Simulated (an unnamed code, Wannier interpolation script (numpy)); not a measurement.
# Strain and the Hall conductivities of Pb

Aim: follow the Hall conductivities of Pb as the cell is strained.

Calculated with the unnamed code; PBEsol, plane waves, spinors with spin–orbit coupling; Wannier interpolation.

Report form: the programs' logs are mostly left out.

**1. Set-up**

It takes space group Fm-3m (No. 225, cubic). Conventional cell: a = 4.950 Å, b = 4.950 Å, c = 4.950 Å, α = 90.00°, β = 90.00°, γ = 90.00°. Pb has 12 Pb at 3.50 Å nearest.

The cell is taken from the Crystallography Open Database. 

**2. The state with spin–orbit coupling, the unnamed code**

A spin Hall current needs spin–orbit coupling here, so the states are spinors from the start. The run fixes the density and the energy scale for the windows of the Wannier step. A path through the zone is solved too, as a test for the model.

The input, input.yaml:

```yaml
crystal:
  lattice:
    - [0.0, 2.47502, 2.47502]
    - [2.47502, 0.0, 2.47502]
    - [2.47502, 2.47502, 0.0]
  atoms:
    - { symbol: Pb, position: [0.0, 0.0, 0.0] }
kpoints:
  mp_grid: { grid: [7, 7, 7] }
  band_path:
    path:
      - [0.0, 0.0, 0.0]
      - [0.5, 0.0, 0.5]
      - [0.625, 0.25, 0.625]
      - [0.375, 0.375, 0.75]
      - [0.0, 0.0, 0.0]
      - [0.5, 0.5, 0.5]
    npoints: 15
scf:
  occupations: { method: fermi_dirac, width: 0.05 }
  n_extra_bands: 6
  max_iter: 120
hamiltonian:
  xc: pbesol
magnetization:
  noncollinear: true
  spin_orbit: true
output:
  write_bands: true
  eigenvalues: true
checkpoint:
  write: ck
```

Command:

```
dft run input.yaml --threads 2 --pin off --max-ram 5120MiB --backend cpu --events-out ev --progress --plain --runs-dir out
```

It took 3.6 s on 2 threads of Arm Neoverse V1, shared host; peak memory 0.35 GiB; 6.6 s of CPU time.

This step gave:

```
Fermi energy : 10.59 eV
```

The run, held to time reversal, converged; its Fermi energy lies at 10.59 eV on this program's zero.

**3. Wannier functions**

The dense sums are done on a tight-binding model made from this coarse mesh. The frozen window covers the Fermi energy, where the model has to be best; the outer window reaches high to give the trial orbitals states to project on.

Trial orbitals: Pb 6s and Pb 6p (8 spinor functions). The windows are counted from the Fermi energy of the run before: outer to 13.5 eV above it, frozen to 1.2 eV.

input.yaml, the sections that differ from step 2:

```yaml
kpoints:
  mp_grid: { grid: [7, 7, 7] }
checkpoint:
  read: ck
output:
  wannier:
    kmesh: [5, 5, 5]
    projections: [{ species: Pb, l: s, shell: 6 }, { species: Pb, l: p, shell: 6 }]
    seedname: w
    disentanglement: { window: [-1.08, 24.11], frozen_window: [-1.08, 11.81] }
# crystal, scf, hamiltonian, magnetization: as in step 2
```

Elapsed: 5.4 s, on 2 threads; peak memory 0.39 GiB.

The run warns that some states missed the solver's threshold; the test on the path below shows whether that reached the model.

The run wrote the overlaps, projections and energies for the next step.

**4. Berry-phase sums**

Now the model is summed over the zone. Several meshes show the convergence; the finer ones use the symmetry of the state to skip equivalent points.

A script picks the subspace from the projections, lowers the spread by a short descent, and takes spin and orbital operators from the orthonormalised projections. Pairs of states closer than 0.02 eV are damped in the spin and orbital sums (the key broadening serves the optics alone). Meshes are rounded to multiples of the Wannier mesh, and the results are averaged over the point group, which imposes its zeros and equalities. The tops of the windows are set anew from the energies on the Wannier mesh. 

The input, berry.in:

```
seed = w
model = projections
fermi_energy = 10.58786
temperature = 100
threads = 2
electrons = 4
meshes = 35 35 35  75 75 75  110 110 110
reduce_mesh = true
outer_window = -1.08 23.52
frozen_window = -1.08 12.32
subspace_iterations = 15
spread_steps = 150
start = atomic
broadening = 0.1
bands_file = bands.tsv
path = 0 0 0  0.5 0 0.5  0.625 0.25 0.625  0.375 0.375 0.75  0 0 0  0.5 0.5 0.5
check_window = 1.5
```

Command:

```
python berry.py berry.in
```

Wall time 7.9 s (2 threads); peak memory 0.12 GiB.

The model misses the run's bands near the Fermi energy by more than 50 meV r.m.s. or 400 meV, so its sums are not taken as properties.

This step gave:

* least singular value of the projections: 0.4146
* miss along the path near the Fermi energy, r.m.s.: 0.1710 eV
* miss along the path near the Fermi energy, largest: 0.3059 eV

**5. The state with spin–orbit coupling, the unnamed code**

The cell is changed (volume strain +0.060, counted from the unstrained cell), and the chain is run anew.

The cell differs from the one that the last finished run ended in (a 3.500 → 3.569 Å, b 3.500 → 3.569 Å, c 3.500 → 3.569 Å).

input.yaml, the sections that differ from step 3:

```yaml
crystal:
  lattice:
    - [0.0, 2.52356213, 2.52356213]
    - [2.52356213, 0.0, 2.52356213]
    - [2.52356213, 2.52356213, 0.0]
  atoms:
    - { symbol: Pb, position: [0.0, 0.0, 0.0] }
kpoints:
  mp_grid: { grid: [7, 7, 7] }
  band_path:
    path:
      - [0.0, 0.0, 0.0]
      - [0.5, 0.0, 0.5]
      - [0.625, 0.25, 0.625]
      - [0.375, 0.375, 0.75]
      - [0.0, 0.0, 0.0]
      - [0.5, 0.5, 0.5]
    npoints: 15
output:
  write_bands: true
  eigenvalues: true
checkpoint:
  write: ck
# scf, hamiltonian, magnetization: as in step 3
```

Command:

```
dft run input.yaml --threads 2 --pin off --max-ram 5120MiB --backend cpu --events-out ev --progress --plain --runs-dir out
```

Elapsed: 3.9 s, on 2 threads; peak memory 0.35 GiB.

Read from the output:

| Item | Value |
| --- | --- |
| Fermi energy | 9.779 eV |

The run, held to time reversal, converged; its Fermi energy lies at 9.78 eV on this program's zero.

**6. Wannier functions**

The Wannier step is made anew for this run.

Trial orbitals: Pb 6s and Pb 6p (8 spinor functions). The windows are counted from the Fermi energy of the run before: outer to 13.0 eV above it, frozen to 1.2 eV.

input.yaml, the sections that differ from step 5:

```yaml
kpoints:
  mp_grid: { grid: [7, 7, 7] }
checkpoint:
  read: ck
output:
  wannier:
    kmesh: [5, 5, 5]
    projections: [{ species: Pb, l: s, shell: 6 }, { species: Pb, l: p, shell: 6 }]
    seedname: w
    disentanglement: { window: [-1.53, 22.81], frozen_window: [-1.53, 10.96] }
# crystal, scf, hamiltonian, magnetization: as in step 5
```

It took 5.8 s on 2 threads; peak memory 0.4 GiB.

The run warns that some states missed the solver's threshold; the test on the path below shows whether that reached the model.

The run wrote the overlaps, projections and energies for the next step.

**7. Interpolation on dense meshes**

The script again builds its own model from the overlaps and sums it.

The input, berry.in:

```
seed = w
model = projections
fermi_energy = 9.77855
temperature = 100
threads = 2
electrons = 4
meshes = 35 35 35  70 70 70  110 110 110
reduce_mesh = true
outer_window = -1.53 22.25
frozen_window = -1.53 11.46
subspace_iterations = 15
spread_steps = 150
start = atomic
broadening = 0.1
bands_file = bands.tsv
path = 0 0 0  0.5 0 0.5  0.625 0.25 0.625  0.375 0.375 0.75  0 0 0  0.5 0.5 0.5
check_window = 1.5
```

Command:

```
python berry.py berry.in
```

The job ended after 8 s (2 threads; peak memory 0.12 GiB).

The model misses the run's bands near the Fermi energy by more than 50 meV r.m.s. or 400 meV, so its sums are not taken as properties.

Numbers from this step:

```
least singular value of the projections            : 0.4401
miss along the path near the Fermi energy, r.m.s.  : 0.1603 eV
miss along the path near the Fermi energy, largest : 0.2917 eV
```

**8. Self-consistent run, the unnamed code**

The cell is changed (axial strain +0.040, counted from the unstrained cell), and the chain is run anew.

The cell differs from the one that the last finished run ended in (a 3.569 → 3.538 Å, b 3.569 → 3.538 Å, c 3.569 → 3.432 Å, α 60.0 → 61.0°, β 60.0 → 61.0°, γ 60.0 → 58.0°).

input.yaml, the sections that differ from step 6:

```yaml
crystal:
  lattice:
    - [0.0, 2.42695678, 2.5740208]
    - [2.42695678, 0.0, 2.5740208]
    - [2.42695678, 2.42695678, 0.0]
  atoms:
    - { symbol: Pb, position: [0.0, 0.0, 0.0] }
kpoints:
  mp_grid: { grid: [7, 7, 7] }
  band_path:
    path:
      - [0.0, 0.0, 0.0]
      - [0.0, 0.5, 0.5]
      - [0.25, 0.75, 0.5]
      - [0.0, 0.5, 0.0]
      - [0.0, 0.0, 0.0]
      - [0.5, 0.5, 0.0]
    npoints: 15
output:
  write_bands: true
  eigenvalues: true
checkpoint:
  write: ck
# scf, hamiltonian, magnetization: as in step 6
```

Command:

```
dft run input.yaml --threads 2 --pin off --max-ram 5120MiB --backend cpu --events-out ev --progress --plain --runs-dir out
```

Wall time 4.8 s (2 threads); peak memory 0.37 GiB; 9 s of CPU time.

This step gave:

```
Fermi energy : 10.73 eV
```

The run, held to time reversal, converged; its Fermi energy lies at 10.73 eV on this program's zero.

**9. Wannier functions**

Trial orbitals: Pb 6s and Pb 6p (8 spinor functions). The windows are counted from the Fermi energy of the run before: outer to 13.4 eV above it, frozen to 0.3 eV.

input.yaml, the sections that differ from step 8:

```yaml
kpoints:
  mp_grid: { grid: [7, 7, 7] }
checkpoint:
  read: ck
output:
  wannier:
    kmesh: [5, 5, 5]
    projections: [{ species: Pb, l: s, shell: 6 }, { species: Pb, l: p, shell: 6 }]
    seedname: w
    disentanglement: { window: [-1.08, 24.15], frozen_window: [-1.08, 11.02] }
# crystal, scf, hamiltonian, magnetization: as in step 8
```

Run time: 8.5 s. Hardware: 2 threads; peak memory 0.4 GiB.

The run warns that some states missed the solver's threshold; the test on the path below shows whether that reached the model.

The run wrote the overlaps, projections and energies for the next step.

**10. Berry-phase sums**

The input, berry.in:

```
seed = w
model = projections
fermi_energy = 10.72537
temperature = 100
threads = 2
electrons = 4
meshes = 35 35 35  75 75 75  110 110 110
reduce_mesh = true
outer_window = -1.08 23.94
frozen_window = -1.08 12.10
subspace_iterations = 15
spread_steps = 150
start = atomic
broadening = 0.05
bands_file = bands.tsv
path = 0 0 0  0 0.5 0.5  0.25 0.75 0.5  0 0.5 0  0 0 0  0.5 0.5 0
check_window = 1.38
```

Command:

```
python berry.py berry.in
```

Elapsed: 14 s, on 2 threads; peak memory 0.14 GiB; 26 s of CPU time.

The model misses the run's bands near the Fermi energy by more than 50 meV r.m.s. or 400 meV, so its sums are not taken as properties.

This step gave:

| Quantity | Value |
| --- | --- |
| least singular value of the projections | 0.4140 |
| miss along the path near the Fermi energy, r.m.s. | 0.2717 eV |
| miss along the path near the Fermi energy, largest | 0.7036 eV |

**11. Summary of results**

* comparison: none obtained

**Reading.** Fewer than two runs gave values that stand (unstrained: the model missed its limits, volume strain +0.060: the model missed its limits and axial strain +0.040: the model missed its limits), so the series gives no comparison.

[Logs and program files are shortened in this print: banners, set-up blocks, solver, clock and traceback lines can be left out without a mark of their own.]

[Logs are printed without paths, hosts, clocks, repeated set-up lines and the standing remarks that a program may print on its own settings, such as how far it seeks lower states.]

[Hosts, paths, dates, database ids (printed as entryN), source tags and the programs' standing remarks are cut or masked in the printed files.]

[Where a cell is said to come from a database of computed structures, the database is the Materials Project.]

[Lattice constants of own cells that a recipe calls measured were typed without a cited source.]
